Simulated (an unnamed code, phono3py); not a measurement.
# Phonon transport in SrCl2 (Fm-3m)

Wanted: κ(T), lifetimes and mean free paths for SrCl2.

What experiment has found for this phase:
- thermal conductivity 2.3 W/m/K near room temperature (given in “Predicting the lattice thermal conductivity of solids by solving the Boltzmann transport equation: AFLOW - AAPL an automated, accurate and efficient framework”, 2017, arXiv:1611.05481)

Program: the unnamed code. Level of theory: DFT LDA, scalar-relativistic, plane waves, PAW; PAW set soft_1. Results are calculated unless marked as measured.

### 1. Set-up

It takes space group Fm-3m (No. 225, cubic). Conventional cell: a = 6.977 Å, b = 6.977 Å, c = 6.977 Å, α = 90.00°, β = 90.00°, γ = 90.00°. Nearest to Sr lie 8 Cl at 3.02 Å. Nearest to Cl lie 4 Sr at 3.02 Å. Farther neighbours and most contacts between anions are not listed.

### 2. A first coarse run

Before spending time, one coarse run tells the gap and the pressure of the starting cell.

File input.yaml:

```yaml
crystal:
  lattice:
    - [0.0, 3.48835, 3.48835]
    - [3.48835, 0.0, 3.48835]
    - [3.48835, 3.48835, 0.0]
  atoms:
    - { symbol: Sr, position: [0.0, 0.0, 0.0] }
    - { symbol: Cl, position: [0.25, 0.25, 0.25] }
    - { symbol: Cl, position: [0.75, 0.75, 0.75] }
kpoints:
  mp_grid: { grid: [4, 4, 4] }
hamiltonian:
  xc: lda
  pseudopotentials: { kind: paw, paw: { folder: soft_1 }, xc_functional: pbe }
scf:
  occupations: { method: gaussian, width: 0.1 }
  lower_state_search: "off"
output:
  forces: true
  stress: true
  eigenvalues: true
```

Run with:

```bash
dft run input.yaml --threads 8 --pin off --max-ram 19456MiB --backend cpu --events-out ev --progress --plain --runs-dir out
```

Numbers of over 12 decimals in the logs are rounded to 6 here.

The log of the run:

```text
Engine: dft, aarch64-unknown-linux-gnu
Pseudopotentials: kind: paw
Pseudopotential: Sr, paw, valence charge 10, recommended cutoff 420 eV (normal), soft_1/Sr.paw
Pseudopotential: Cl, paw, valence charge 7, recommended cutoff 420 eV (normal), soft_1/Cl.paw
Functional definition: SPW92
  exchange = slater_x
  correlation = pw_c
Crystal: 3 atoms, lattice volume = 84.897 Å³
Basis set: ecut = 420 eV, 1639 PW (Γ)
Bands: 16, of which v1, the nominal top of the filled ones, is band 12 counted from 1 (11 counted from 0)
Symmetry: 48 space group operations
Space group: Fm-3m (ITA 225), of the structure as read, at distance tolerance 4.4e-5 Å
k-points: 8 of 64
Non-local potential: Sr, projectors of the file, l = 0: 3, l = 1: 2, l = 2: 2
Non-local potential: Cl, projectors of the file, l = 0: 2, l = 1: 2, l = 2: 1
PAW form: soft (Blöchl's): semilocal exchange-correlation on the pseudo side does not see the compensation charge
PAW frozen core: Sr, regenerated for the run's functional, and the local potential with it (the file was generated under x = pbe(κ = 0.804, μ = 0.219515), c = pbe(β = 0.066725))
PAW frozen core: Cl, regenerated for the run's functional, and the local potential with it (the file was generated under x = pbe(κ = 0.804, μ = 0.219515), c = pbe(β = 0.066725))
PAW one-centre angular grid: Sr, 110 points (default); XC on 64 Gauss nodes
PAW one-centre angular grid: Cl, 110 points (default); XC on 64 Gauss nodes
Initial density: superposition of atomic densities (chi_scale 0.1, normalization cell, long waves kept (reshape's long-wave potential 0.00 eV rms))
Initial wavefunctions: pseudopotential atomic-orbital guess
Functional: x = slater, c = lda
SCF iter   1: F=—  HF=-5541.324717 eV  |F-HF|=—  |Δ(HF+E_count)|=         —  Δρ=4.29e-2  dr2=3.01e0  ethr=3.10e-3  ⟨swp⟩=10.0  Hψ=977  notcnv=0
preconditioner: auto → none  [insulator: Δε(μ)=3.841 eV  Ē_g=13.217 eV  σ=0.100 eV  W_gap=1.00  n_scr=14 (ndim 8)  ℏωp=18.9 eV  f_vac=0.013  D(μ)=0.00/eV (n_scr^D=0)  ε∞_Penn≈3.0]
SCF iter   2: F=—  HF=-5540.117527 eV  |F-HF|=—  |Δ(HF+E_count)|=    1.21e0  Δρ=1.27e-2  dr2=1.98e-1  ethr=3.10e-3  ⟨swp⟩=4.6  Hψ=380  notcnv=0
SCF iter   3: F=—  HF=-5540.053927 eV  |F-HF|=—  |Δ(HF+E_count)|=   6.36e-2  Δρ=4.40e-3  dr2=1.67e-2  ethr=8.27e-4  ⟨swp⟩=2.0  Hψ=211  notcnv=0
SCF iter   4: F=—  HF=-5540.052176 eV  |F-HF|=—  |Δ(HF+E_count)|=   1.75e-3  Δρ=1.45e-3  dr2=1.60e-3  ethr=6.94e-5  ⟨swp⟩=2.0  Hψ=220  notcnv=0
SCF iter   5: F=—  HF=-5540.052327 eV  |F-HF|=—  |Δ(HF+E_count)|=   1.51e-4  Δρ=1.49e-4  dr2=1.69e-5  ethr=6.67e-6  ⟨swp⟩=2.0  Hψ=224  notcnv=0
SCF iter   6: F=—  HF=-5540.052338 eV  |F-HF|=—  |Δ(HF+E_count)|=   1.11e-5  Δρ=2.33e-5  dr2=3.12e-7  ethr=7.05e-8  ⟨swp⟩=2.4  Hψ=209  notcnv=0
SCF iter   7: F=-5540.052338 eV  HF=-5540.052338 eV  |F-HF|=3.73e-9  |Δ(HF+E_count)|=   7.29e-9  Δρ=3.28e-6  dr2=5.97e-9  ethr=4.17e-10  ⟨swp⟩=9.2  Hψ=803  notcnv=0
SCF 1 converged in 7 iterations: F = -5540.052338 eV  dr2 = 5.97e-9
  greatest PAW one-centre occupation: 0.986 electrons in one spin orbital (limit 2), on the Sr atom at site 0 (counted from 0), in its partial waves of l = 0
SCF converged after 7 iterations
Free energy (F): -5540.052338 eV
Harris-Foulkes:  -5540.052338 eV  (|F-HF|=3.73e-9)
Internal energy: -5540.052338 eV  (E = F + TS)
E sigma→0 (E₀):  -5540.052338 eV
Fermi energy:    5.303788 eV
--- Per-component energies (eV) ---
  E_band       = -152.432403
  E_kinetic    = 538.062670
  E_local      = -1194.608452  (includes V_loc(G=0)·N_el)
  E_nonlocal   = 302.779514
  E_hartree    = 321.566811
  E_xc         = -386.725981
  E_vxc        = -388.476610  (∫ρ·V_xc dr)
  E_paw        = -3843.034598  (= ΣΔE_a)
  E_vpaw       = -53.324020  (= ΣTr[D̂ρ^β])
  E_aug_tail   = 0.000214  (compensation charges beyond the density's cutoff)
  E_ewald      = -1278.767635
  E_core_change = 0.675119  (= ΣΔE_core)
  E_smearing   = -0.000000  (= −TS)
  E_closure    = -0.000000  (closes the sum)
  Σ components = -5540.052338   (vs F -5540.052338, Δ=0.00e0)
--- Forces (eV/Å), atoms counted from 1 ---
  atom   1  Sr    -0.00000000     0.00000000    -0.00000000
  atom   2  Cl     0.00000000     0.00000000    -0.00000000
  atom   3  Cl    -0.00000000     0.00000000    -0.00000000
  max |Σ_I F_I| component: 1.16e-18 eV/Å
--- Stress (GPa, compression-positive) ---
       -2.843005      -0.000000       0.000000
       -0.000000      -2.843005      -0.000000
        0.000000      -0.000000      -2.843005
  P = ⅓ Tr σ = -2.8430 GPa (-28.430 kbar)
--- Band table (eV; the first three rows and the last of 8) ---
  k-point 0: bands = [... 8 lower, 0.6784, 2.5164, 2.5164, 2.5164, 7.7436, 8.6941, 8.6941, 11.4957]
  k-point 1: bands = [... 8 lower, 1.0521, 1.8913, 2.1996, 2.1996, 8.9003, 9.0899, 9.0899, 10.3496]
  k-point 2: bands = [... 8 lower, 1.2991, 1.4910, 1.7873, 1.7873, 9.3257, 9.3257, 10.1853, 10.2839]
  k-point 7: bands = [... 8 lower, 1.6154, 1.6154, 2.5381, 2.7572, 8.7747, 9.5966, 9.8615, 9.8615]
```

Wall time 0.99 s (8 threads of Arm Neoverse V1, shared host); peak memory 0.29 GiB; 2.1 s of CPU time.

A gap read on the k-mesh alone can miss the band edges.

This step gave:

```yaml
pressure: -2.843 GPa
gap_on_the_k_mesh: 4.882 eV
volume_per_atom: 28.30 Å³/atom
```

The start is under -2.8 GPa at this level and looks like an insulator or semiconductor on this mesh.

### 3. Finding the static equilibrium

Phonons are second derivatives about a minimum, so cell and atoms are relaxed first, inside the symmetry of the start.

input.yaml, the sections that differ from step 2:

```yaml
kpoints:
  mp_grid: { grid: [6, 6, 6] }
scf:
  occupations: { method: gaussian, width: 0.02 }
  lower_state_search: "off"
output:
  forces: true
  stress: true
  eigenvalues: true
  write_density: true
  write_potential: true
  elf: true
  volumetric_format: npy
relax:
  adjacent_minimum: "off"
  f_tol: 0.005
  max_steps: 80
  cell: { stress_tol: 0.05 }
# crystal, hamiltonian: as in step 2
```

The log of the run:

```text
[...]
Crystal: 3 atoms, lattice volume = 84.897 Å³
Basis set: ecut = 420 eV, 1639 PW (Γ)
Bands: 16, of which v1, the nominal top of the filled ones, is band 12 counted from 1 (11 counted from 0)
Symmetry: 48 space group operations
[...]
k-points: 16 of 216
[...]
SCF iter   1: F=—  HF=-5541.324428 eV  |F-HF|=—  |Δ(HF+E_count)|=         —  Δρ=4.28e-2  dr2=3.00e0  ethr=3.10e-3  ⟨swp⟩=10.8  Hψ=2003  notcnv=0
[...]
SCF iter   7: F=-5540.052435 eV  HF=-5540.052435 eV  |F-HF|=5.25e-9  |Δ(HF+E_count)|=   5.08e-9  Δρ=3.50e-6  dr2=7.76e-9  ethr=4.17e-10  ⟨swp⟩=12.8  Hψ=2397  notcnv=0
SCF 1 converged in 7 iterations: F = -5540.052435 eV  dr2 = 7.76e-9
[...]
relax step   1: F+E_penalty+E_count = -5540.05243467 eV  Δ(F+E_penalty+E_count) = +0.000e0 eV  max|allowed force component| = 1.349e-18 eV/Å  Δτ_max = 0.0000 Å  P = -2.843 GPa  Ω = 84.897 Å³  (7 SCF iters, dr2 threshold 1.00e-7 eV, accepted)
Crystal: 3 atoms, lattice volume = 78.576 Å³
Basis set: ecut = 420 eV, 1471 PW (Γ)
[...]
iter 1 solved again at ethr=6.80e-5 eV; its pass at ethr=3.10e-3 eV (dr2=1.63e-2 eV) is discarded
[...]
SCF iter   5: F=-5540.112429 eV  HF=-5540.112429 eV  |F-HF|=8.32e-8  |Δ(HF+E_count)|=   2.63e-8  Δρ=2.20e-5  dr2=1.95e-7  ethr=1.25e-9  ⟨swp⟩=11.5  Hψ=2545  notcnv=0
SCF 2 converged in 5 iterations: F = -5540.112429 eV  dr2 = 1.95e-7
relax step   2: F+E_penalty+E_count = -5540.11242925 eV  Δ(F+E_penalty+E_count) = -5.999e-2 eV  max|allowed force component| = 5.590e-18 eV/Å  Δτ_max = 0.0000 Å  P = +0.027 GPa  Ω = 78.576 Å³  energy of the carried Pulay correction = +2.316e-4 eV  (5 SCF iters, dr2 threshold 3.00e-7 eV, accepted)
[...]
SCF iter   5: F=-5540.112191 eV  HF=-5540.112191 eV  |F-HF|=3.64e-12  |Δ(HF+E_count)|=  1.46e-11  Δρ=1.95e-7  dr2=8.02e-12  ethr=1.00e-12  ⟨swp⟩=7.5  Hψ=1435  notcnv=0
SCF 3 converged in 5 iterations: F = -5540.112191 eV  dr2 = 8.02e-12
relax step   3: F+E_penalty+E_count = -5540.11219070 eV  Δ(F+E_penalty+E_count) = +2.386e-4 eV  max|allowed force component| = 6.168e-18 eV/Å  Δτ_max = 0.0000 Å  P = +0.027 GPa  Ω = 78.576 Å³  stress off target by 2.70e-2 GPa  SCF on the basis re-selected at this cell (its energy is not comparable with the rows above)  (5 SCF iters)
basis re-selected at this cell: Δ(F+E_penalty+E_count) = +2.386e-4 eV, ΔP = +0.000 GPa vs the last step (what re-selecting the basis moved, of the pressure what is left beyond the Pulay correction that the steps carried, after the strain that the cell walked since its last selection, with what the two solves' SCF thresholds leave and, on support functions, any second-order correction that the steps lacked; it is no m [...]
SCF converged after 5 iterations
Free energy (F): -5540.112191 eV
[...]
Internal energy: -5540.112191 eV  (E = F + TS)
E sigma→0 (E₀):  -5540.112191 eV
Fermi energy:    6.185642 eV
[...]
--- Stress (GPa, compression-positive) ---
        0.027029      -0.000000      -0.000000
       -0.000000       0.027029      -0.000000
       -0.000000      -0.000000       0.027029
  P = ⅓ Tr σ = 0.0270 GPa (0.270 kbar)
--- Band table (eV; the first three rows and the last of 16) ---
  k-point 0: bands = [... 8 lower, 1.1668, 3.2591, 3.2591, 3.2591, 8.8130, 9.4122, 9.4122, 12.3930]
  k-point 1: bands = [... 8 lower, 1.3964, 2.8920, 3.0805, 3.0805, 9.4516, 9.6699, 9.6699, 11.4892]
  k-point 2: bands = [... 8 lower, 1.8291, 2.2855, 2.7030, 2.7030, 10.0488, 10.0488, 10.2664, 11.7000]
  k-point 15: bands = [... 8 lower, 1.8754, 2.6771, 3.2273, 3.5522, 9.2607, 10.7191, 10.7640, 11.0483]
--- Relaxed structure (2 steps of the walk, 2 accepted, 1 SCFs on fresh bases) ---
  F+E_penalty+E_count = -5540.11219070 eV   max|allowed force component| = 6.168e-18 eV/Å   (the final SCF, on the basis selected at the relaxed cell)
  cell:  # Å, volume = 78.5758 Å³
    - [0, 3.399536, 3.399536]
    - [3.399536, 0, 3.399536]
    - [3.399536, 3.399536, 0]
  atoms:
    - { symbol: Sr, position: [0, 0, 0] }
    - { symbol: Cl, position: [0.25, 0.25, 0.25] }
    - { symbol: Cl, position: [0.75, 0.75, 0.75] }
```

Elapsed: 1.4 s, on 8 threads; peak memory 0.34 GiB; 6.8 s of CPU time.

The steps of the relaxation:

| step | energy less that of the first step (eV) | largest force component (eV/Å) | pressure (GPa) | volume (Å³) |
| --- | --- | --- | --- | --- |
| 1 | 0.0000 | 0.0000 | -2.84 | 84.90 |
| 2 | -0.0600 | 0.0000 | 0.03 | 78.58 |
| 3* | -0.0598 | 0.0000 | 0.03 | 78.58 |

Relaxation steps marked * repeat the geometry before them on a plane-wave basis chosen anew for their cell, so energy and pressure can jump there.

Forces are held to the 48 operations that the run works with; a distortion that breaks them can't arise in this run.

| conventional cell, symmetrised | before | after | change |
| --- | --- | --- | --- |
| a (Å) | 6.977 | 6.799 | -2.5 % |
| b (Å) | 6.977 | 6.799 | -2.5 % |
| c (Å) | 6.977 | 6.799 | -2.5 % |
| volume (Å³/atom) | 28.30 | 26.19 | -7.4 % |

The relaxed structure:

```
Sr Cl
1.0
     0.00000    3.39954    3.39954
     3.39954    0.00000    3.39954
     3.39954    3.39954    0.00000
Sr Cl
1 2
Direct
  0.00000 0.00000 0.00000
  0.25000 0.25000 0.25000
  0.75000 0.75000 0.75000
```

Numbers from this step:

| Item | Value |
| --- | --- |
| pressure | 0.02703 GPa |
| gap on the k-mesh | 5.100 eV |
| volume per atom | 26.19 Å³/atom |

ELF in the ac plane of a cell with a along [110], b along [-110] and c along [001] of the cube at fractional y = 0.000, with atoms of Sr and Cl within 0.2 Å of it. It is the smooth field of the valence electrons, not physical close to the nuclei.

Ten even steps from '0' (0.00) to '9' (0.86), each cell a mean:
```
488302332138846961123211695
996137887326999832588852489
752279999722677315999995247
111599779951111038986898301
002798448972000059963798400
002799779972000158986898410
002589999851000047999997300
001367887630000024788874100
000012332100000001233221000
000000111000000000011100000
000135665310000002456542100
001479999741000026899986200
002699999962000148998998410
002799559972000159974798510
002699559961000048974798400
431489899941244127998997214
984269999514898623899983269
797224664128978951356531598
179401110049714971011101794
```
Columns run along a (9.6 Å), rows up along c (6.8 Å), edges of the conventional cell, whose origin can differ from the input's. Atoms in or near the plane, at fractional coordinates: Sr at (0.00, 0.00), Sr at (0.50, 0.00), Cl at (0.25, 0.25), Cl at (0.75, 0.25), Cl at (0.25, 0.75), Cl at (0.75, 0.75).

Electrostatic potential energy in the ac plane of a cell with a along [110], b along [-110] and c along [001] of the cube at fractional y = 0.000, with atoms of Sr and Cl within 0.2 Å of it. With pseudopotentials it is smooth inside the atoms' cores, unlike the true potential.

Ten even steps from '_' (-94 eV) to '@' (10 eV), each cell a mean:
```
__..##%%@@@@@@@@@@@@%%**..____==%%@@@@@@@@@@@@@@%%--__
::++%%@@@@@@@@@@@@@@@@%%++::==##%%@@@@@@@@@@@@@@%%##--
%%%%@@@@@@%%####%%@@@@@@%%%%%%%%@@@@@@######@@@@@@%%%%
@@@@@@@@%%**++++**%%@@@@@@@@@@@@@@@@##++++++##@@@@@@@@
@@@@@@@@%%**++++**%%@@@@@@@@@@@@@@@@##++++++##@@@@@@@@
@@@@@@@@%%**++++**%%@@@@@@@@@@@@@@@@##++++++##@@@@@@@@
@@@@@@@@@@%%####%%@@@@@@@@@@@@@@@@@@@@######@@@@@@@@@@
@@@@@@@@@@@@@@@@@@@@@@@@@@@@@@@@@@@@@@@@@@@@@@@@@@@@@@
@@@@@@@@@@@@@@@@@@@@@@@@@@@@@@@@@@@@@@@@@@@@@@@@@@@@@@
@@@@@@@@@@@@@@@@@@@@@@@@@@@@@@@@@@@@@@@@@@@@@@@@@@@@@@
@@@@@@@@@@@@@@@@@@@@@@@@@@@@@@@@@@@@@@@@@@@@@@@@@@@@@@
@@@@@@@@@@@@%%%%@@@@@@@@@@@@@@@@@@@@@@@@%%@@@@@@@@@@@@
@@@@@@@@@@##****##@@@@@@@@@@@@@@@@@@%%******%%@@@@@@@@
@@@@@@@@%%**++++**%%@@@@@@@@@@@@@@@@##++++++##@@@@@@@@
@@@@@@@@%%**++++**%%@@@@@@@@@@@@@@@@##++++++##@@@@@@@@
%%@@@@@@@@##****##@@@@@@@@%%%%@@@@@@%%******%%@@@@@@%%
**##%%@@@@@@%%%%@@@@@@%%##**##%%@@@@@@%%%%%%@@@@@@%%##
__--##@@@@@@@@@@@@@@@@##--__..++%%@@@@@@@@@@@@@@%%++..
____**%%@@@@@@@@@@@@%%**______--%%@@@@@@@@@@@@@@%%::__
```
Columns run along a (9.6 Å; values clipped at the 3rd and 97th percentile), rows up along c (6.8 Å), edges of the conventional cell, whose origin can differ from the input's. Atoms in or near the plane, at fractional coordinates: Sr at (0.00, 0.00), Sr at (0.50, 0.00), Cl at (0.25, 0.25), Cl at (0.75, 0.25), Cl at (0.25, 0.75), Cl at (0.75, 0.75).

Valence density in the ac plane of a cell with a along [110], b along [-110] and c along [001] of the cube at fractional y = 0.000, with atoms of Sr and Cl within 0.2 Å of it. It is the smooth field of the valence electrons, not physical close to the nuclei.

Ten even steps from '_' (0.0 e/Å³) to '@' (2.5 e/Å³), each cell a mean:
```
@@@@==..____________..==@@@@@@##::______________::##@@
%%++::____........____::++%%##--..____......____..==##
::..____..--====--..____..::::..__..::==++==::____..::
________::++****++::______________..==**++**==..______
________--**----**--______________..++++::++++..______
________::++++++++::______________..==**++**==..______
________..--====--..________________::==++==::________
__________........____________________......__________
______________________________________________________
______________________________________________________
______________________________________________________
__________..--::..__________________..::--::..________
________..==****==..______________..--++**++--..______
________--**====**::______________..==**--**==..______
________--**====**--______________..++**--**==..______
..______::==****==::______..______..--++**++--..______
++--..__..::----::..__..--++==::____..::--::..____::==
@@%%--________________--%%@@@@++..______________..++@@
##@@++..____________..++@@##@@%%::______________::%%@@
```
Columns run along a (9.6 Å), rows up along c (6.8 Å), edges of the conventional cell, whose origin can differ from the input's. Atoms in or near the plane, at fractional coordinates: Sr at (0.00, 0.00), Sr at (0.50, 0.00), Cl at (0.25, 0.25), Cl at (0.75, 0.25), Cl at (0.25, 0.75), Cl at (0.75, 0.75).

The relaxation ends with a pressure of 0.03 GPa.

### 4. Relaxing to small residual forces and stress

The thresholds are tightened for a last relaxation ahead of the phonons, and where mesh or smearing change with them the cell follows.

input.yaml, the sections that differ from step 3:

```yaml
crystal:
  lattice:
    - [0.0, 3.3995362249, 3.3995362249]
    - [3.3995362249, 0.0, 3.3995362249]
    - [3.3995362249, 3.3995362249, 0.0]
  atoms:
    - { symbol: Sr, position: [0.0, 0.0, 0.0] }
    - { symbol: Cl, position: [0.25, 0.25, 0.25] }
    - { symbol: Cl, position: [0.75, 0.75, 0.75] }
scf:
  occupations: { method: fixed }
  lower_state_search: "off"
output:
  forces: true
  stress: true
  eigenvalues: true
relax:
  adjacent_minimum: "off"
  f_tol: 0.001
  max_steps: 60
  cell: { stress_tol: 0.01 }
# kpoints, hamiltonian: as in step 3
```

The log of the run:

```text
[...]
Crystal: 3 atoms, lattice volume = 78.576 Å³
Basis set: ecut = 420 eV, 1471 PW (Γ)
Bands: 16, of which v1, the nominal top of the filled ones, is band 12 counted from 1 (11 counted from 0)
Symmetry: 48 space group operations
[...]
k-points: 16 of 216
[...]
k-point 15: bands = [... 8 lower, 1.8695, 2.6708, 3.2205, 3.5450, 9.2536, 10.7101, 10.7557, 11.0391]
--- Relaxed structure (2 steps of the walk, 2 accepted, 1 SCFs on fresh bases) ---
[...]
cell:  # Å, volume = 78.6308 Å³
    - [0, 3.400329, 3.400329]
    - [3.400329, 0, 3.400329]
    - [3.400329, 3.400329, 0]
  atoms:
    - { symbol: Sr, position: [0, 0, 0] }
    - { symbol: Cl, position: [0.25, 0.25, 0.25] }
    - { symbol: Cl, position: [0.75, 0.75, 0.75] }
[key lines of the parts left out:]
SCF converged after 5 iterations
Free energy (F): -5540.112194 eV
Fermi energy:    3.628162 eV
P = ⅓ Tr σ = -0.0038 GPa (-0.038 kbar)
```

Elapsed: 1.2 s, on 8 threads; peak memory 0.33 GiB.

Little changed from the start: no atom moved by 0.005 Å and no cell edge by 0.1 %.

This step gave:

- pressure: -0.003847 GPa
- gap on the k-mesh: 5.101 eV
- volume per atom: 26.21 Å³/atom

The residual pressure is -0.0038 GPa, small enough for phonons.

(Part 1 of 3 ends here.)

[Logs are printed without paths, hosts, clocks, repeated set-up lines and the standing remarks that a program may print on its own settings, such as how far it seeks lower states.]

[Hosts, paths, dates, database ids (printed as entryN), source tags and the programs' standing remarks are cut or masked in the printed files.]

[A step with changed settings may run another functional than the one named; its input shows which.]

[Pressures of single members of a volume series are the stress at the run's cutoff; with an incomplete basis they can lie off −dE/dV of the same runs, and they are not shown converged.]
